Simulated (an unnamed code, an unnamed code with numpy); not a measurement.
## InP: pressure against V/V0, fitted and tested on a withheld row

System: InP, 2 In and 2 P in the cell, space group P6_3mc. Cell as run: a = 4.111, b = 4.111, c = 6.755 Å, angles 90.0, 90.0, 120.0°, 4 atoms. From the study “InP: band edges against volume”.

Method: DFT LDA, scalar-relativistic, plane waves, PAW (unnamed code). Settings shared by all rows: cutoff 420 eV, 12×12×6 k-mesh. A parabola through the 4 points from -3.6 to 5.0 GPa with the conduction minimum at Γ gives a gap of 0.64 eV and a slope of 79 meV/GPa at zero pressure. Semilocal functionals usually give gaps that are too small, and light masses that are too light along with them. Spin–orbit coupling is left out, which can shift and split bands of the heavier elements.

Results; the value marked ? is withheld:

```tsv
V/V0	pressure (GPa)
0.85	16.65
0.9	9.50
0.94	?
0.97	2.31
1.03	-1.96
1.06	-3.61
```

Q: Fit the rows given and predict the pressure at V/V0 = 0.94.

**Law.** The bulk modulus is B = −dP/d ln V, and it changes with volume, so the pressure is fitted as a parabola in u = ln(V/0.97). In symbols, P = c0 + c1 u + c2 u², with pressure in GPa.

**Fit.** Least squares on 5 rows gives c0 = 2.2723, c1 = -82.989 and c2 = 193.986.

```tsv
V/V0	u	computed	fit	computed − fit
0.85	-0.13206	16.65	16.615	0.035
0.9	-0.074901	9.50	9.577	-0.077
0.97	0	2.31	2.272	0.038
1.03	0.060018	-1.96	-2.010	0.050
1.06	0.088728	-3.61	-3.564	-0.046
```

At V = 0.97, where u = 0, the slope gives B = −dP/d ln V = 83 GPa. The fit crosses zero pressure at u = 0.0294, V = 0.9989.

**Prediction.** At V/V0 = 0.94, u = -0.031416, so the law predicts 5.071 GPa. The computed value is 5.05 GPa, 0.021 below the prediction (0.4 % of it). The row lies between fitted rows, so this is an interpolation. The miss is smaller than the rms residual of the fit, 0.051.

Wall times in the study that this comes from, which may hold more runs than are used here (unnamed code, LDA, InP, 4 atoms, cutoff 420 eV), all on 4 threads of Intel Xeon Platinum 8559C (Emerald Rapids), shared host:

| run | k-mesh | dense mesh | runs | wall time |
| --- | --- | --- | --- | --- |
| SCF | 6×6×4 | – | 1 | 1.8 s |
| cell relaxation | 12×12×6 | – | 8 | 4.5 to 12 s each |
| SCF, dense-mesh levels and bands, from a saved state | 12×12×6 | 12×12×6 | 5 | 4.2 to 5.1 s each |
| SCF and states at listed k-points, from a saved state | 12×12×6 | – | 15 | 2.2 to 6.3 s each |
| SCF, dense-mesh levels and bands, from a saved state | 12×12×6 | 12×12×8 | 1 | 4.4 s |

[Launcher and loader lines and one remark on files are left out of these logs.]

[Logs are printed without paths, hosts, clocks, repeated set-up lines and the standing remarks that a program may print on its own settings, such as how far it seeks lower states.]

[Hosts, paths, dates, database ids (printed as entryN), source tags and the programs' standing remarks are cut or masked in the printed files.]
